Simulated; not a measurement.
## Predicting a coupling of KCrF3 from a short series in isotropic strain

How does one exchange coupling of KCrF3 follow strain? One row of the series is withheld as a test of the fit.

Calculated with an electronic-structure code; PBEsol with U = 3.5 eV on Cr d; plane-wave spin-polarised DFT, collinear, PAW, exchange couplings from one run's states; PAW set soft_1.

In doubt: couplings from runs with rigid moments are approximate, which bears on exchange couplings and what follows from them.

**1. Starting point**

It takes space group P4/mmm (No. 123, tetragonal). The conventional cell has a = 4.094 Å, b = 4.094 Å, c = 4.601 Å, α = 90.00°, β = 90.00°, γ = 90.00°. K has 12 F at 2.89 to 3.08 Å nearest. Cr has 6 F at 2.05 to 2.30 Å nearest. Nearest to F lie 2 Cr at 2.30 Å and 4 K at 2.89 Å. F has 2 Cr at 2.05 Å and 4 K at 3.08 Å nearest. Farther neighbours and most contacts between anions are not listed.

**2. The reference run**

Input file input.yaml:

```yaml
crystal:
  lattice:
    - [8.18722, 0.0, 0.0]
    - [4.09361, 4.09361, 0.0]
    - [4.09361, 0.0, 4.600637]
  atoms:
    - { symbol: K, position: [0.75, 0.5, 0.5] }
    - { symbol: K, position: [0.25, 0.5, 0.5] }
    - { symbol: Cr, position: [0.0, 0.0, 0.0], spin: 3.2 }
    - { symbol: Cr, position: [0.5, 0.0, 0.0], spin: -3.2 }
    - { symbol: F, position: [0.75, 0.0, 0.5] }
    - { symbol: F, position: [0.25, 0.0, 0.5] }
    - { symbol: F, position: [0.75, 0.5, 0.0] }
    - { symbol: F, position: [0.25, 0.5, 0.0] }
    - { symbol: F, position: [0.25, 0.0, 0.0] }
    - { symbol: F, position: [0.75, 0.0, 0.0] }
magnetization:
  spin_polarized: true
kpoints:
  mp_grid: { grid: [7, 7, 7] }
  band_path:
    path:
      - [0.0, 0.0, 0.0]
      - [1.0, 0.5, 0.5]
      - [1.0, 0.5, 0.75]
      - [0.5, 0.0, 0.5]
      - [0.0, 0.0, 0.0]
      - [0.0, 0.0, 0.5]
      - [0.3020675489, 0.0, 0.6510337745]
    npoints: 11
hamiltonian:
  xc: pbesol
  hubbard:
    sites: [{ species: Cr, l: d, u_eff: 3.5, starting_ns: occupation_matrices }]
    projectors: ortho-atomic
  pseudopotentials: { kind: paw, paw: { folder: soft_1 }, xc_functional: pbe }
scf:
  occupations: { method: fermi_dirac, width: 0.05 }
  lower_state_search: "off"
output:
  write_bands: true
  eigenstates:
    nscf_kmesh: { grid: [7, 7, 7] }
    top_band: c88
    exchange_couplings: { magnetic: [{ species: Cr }], moments: rigid }
checkpoint:
  read: ground.run
```

Launch:

```console
$ dft run input.yaml --threads 4 --pin off --max-ram 8192MiB --backend cpu --events-out ev --progress --plain --runs-dir out
```

Numbers of over 12 decimals in the logs are rounded to 6 here.

Log:

```text
[...]
k-point 0 ↑: bands = [... 40 lower, 3.8119, 4.1874, 4.1874, 5.5336, 7.9190, 8.3212, 10.3645, 10.7409, ... 10 higher]
  k-point 1 ↑: bands = [... 40 lower, 3.8093, 4.2169, 4.2169, 5.5502, 7.9210, 8.5810, 10.3696, 10.7381, ... 10 higher]
  k-point 2 ↑: bands = [... 40 lower, 3.8050, 4.2778, 4.2778, 5.4855, 7.9253, 9.3015, 10.3798, 10.7598, ... 10 higher]
  k-point 39 ↓: bands = [... 40 lower, 3.9260, 4.2709, 4.3000, 5.4777, 8.2228, 10.3033, 10.3555, 10.5468, ... 10 higher]
Occupation matrices written to <dir>
[key lines of the parts left out:]
SCF converged after 18 iterations
Magnetization: 0.0000 μB (44.0000 up, 44.0000 down)
Free energy (F): -14538.202268 eV
Fermi energy:    6.789575 eV
```

Run time: 83 s. Hardware: 4 threads of Arm Neoverse V1, shared host; peak memory 1.4 GiB; 5.4 min of CPU time.

The state is antiferromagnetic, the couplings are taken by the formula for rigid moments, and E = −Σ J_ij e_i·e_j over ordered pairs of unit vectors. The series follows the Cr–Cr pairs at 4.60 Å that are the strongest in this run. The other runs scale the cell and the atoms with it by 1 + ε, without relaxing, and converge the same order anew.

**3. The series**

| strain ε (%) | J (meV) | mean-field temperature (K) | largest moment (μB) | cheapest rotation on the mesh | gap |
| --- | --- | --- | --- | --- | --- |
| -4 | -5.273 | 133 | 3.04 | not negative | open |
| -2 | ? | ? | ? | ? | ? |
| -1 | -3.326 | 73.6 | 3.12 | not negative | open |
| 0 | -2.835 | 59.5 | 3.15 | not negative | open |
| +1 | -2.421 | 47.8 | 3.18 | not negative | open |
| +2 | -2.038 | 37.4 | 3.20 | not negative | open |
| +4 | -1.412 | 24.2 | 3.25 | negative | open |

The cheapest rotation is the lowest energy of a small turn of the moments; a negative one marks a state that is not the lowest by its couplings. Wanted: J at strain ε = -2 %.

**4. The fit**

J is a net of several terms, and no law is assured; as a first guess try a power of the distance, |J| ∝ d^(−n), a straight line of ln|J| against ln(1 + ε): ln|J| = a + b ln(1 + ε), with n = −b.

| x = ln(1 + ε) | y = ln\|J\| | x − x̄ | y − ȳ | fit |
| --- | --- | --- | --- | --- |
| -0.04082 | 1.663 | -0.0438 | 0.688 | 1.691 |
| -0.01005 | 1.202 | -0.0131 | 0.227 | 1.188 |
| 0 | 1.042 | -0.00302 | 0.0674 | 1.024 |
| 0.009950 | 0.8842 | 0.00693 | -0.0904 | 0.8613 |
| 0.01980 | 0.7120 | 0.0168 | -0.263 | 0.7003 |
| 0.03922 | 0.3450 | 0.0362 | -0.630 | 0.3829 |

With x̄ = 0.003017 and ȳ = 0.9746, least squares gives b = Σ(x − x̄)(y − ȳ)/Σ(x − x̄)² = -16.34 and a = ȳ − b x̄ = 1.024. At x = -0.02020 the line gives y = 1.354, so J = -3.87 meV.

**5. Summary of results**

```
J predicted by the fit                     : -3.87 meV
J of the withheld run                      : -3.95 meV
mean-field temperature of the withheld run : 91.5 K
largest moment of the withheld run         : 3.10 μB
its cheapest rotation and gap              : not negative, open
```

What this shows: The fit predicts -3.87 meV, and the withheld run gave -3.95 meV: a miss of 1.8 %. The line holds the rows used within 4 % of J. In 1 of the 7 runs the program gave no Tyablikov temperature (state not lowest). Where the cheapest rotation is negative the state is not the lowest by its own couplings, or nearly so, and the mean-field temperature can be that of another order; the fit is made on J alone. At constrained moments the reference run gives -2.29 meV for these pairs.

Caveats: Leaving out the upper third of the empty bands moves the rigid couplings by up to 7.0 % in these runs, a measure of how firm the rows are. Computed site moments are counted inside spheres whose size follows the cell. Couplings at rigid moments can miss size and sign. Atoms were strained with the cell and not relaxed. Temperatures are mean-field values for classical spins, which lie above the model's own transition. Against total energies, these couplings put the other orders at 1.9 meV («antiferro q=(0,1/2,1/2) +−», self-consistent 0.96), 3.7 meV («antiferro q=(0,0,1/2) +−», self-consistent 2.5), 13 meV («antiferro q=(0,1/2,0) +−», self-consistent 8.4) and 14 meV («ferro +», self-consistent 8.9) a magnetic atom above «antiferro q=(1/2,1/2,1/2) +−» (free energies at a smearing of 0.05 eV; pairs out to 10.9 Å, the last 1 Å of which moves the sums by up to 0.013 meV; q in fractions of the reciprocal vectors of the smallest cell). The cell is a computed entry of a database, at its computed volume; whether it is the phase that this substance takes at low temperature was not checked, so the results belong to this structure alone. The program's own search for lower states was off in the run that this rests on.

[Logs and program files are shortened in this print: banners, set-up blocks, solver, clock and traceback lines can be left out without a mark of their own.]

[Logs are printed without paths, hosts, clocks, repeated set-up lines and the standing remarks that a program may print on its own settings, such as how far it seeks lower states.]

[Hosts, paths, dates, database ids (printed as entryN), source tags and the programs' standing remarks are cut or masked in the printed files.]

[Where a cell is said to come from a database of computed structures, the database is the Materials Project.]
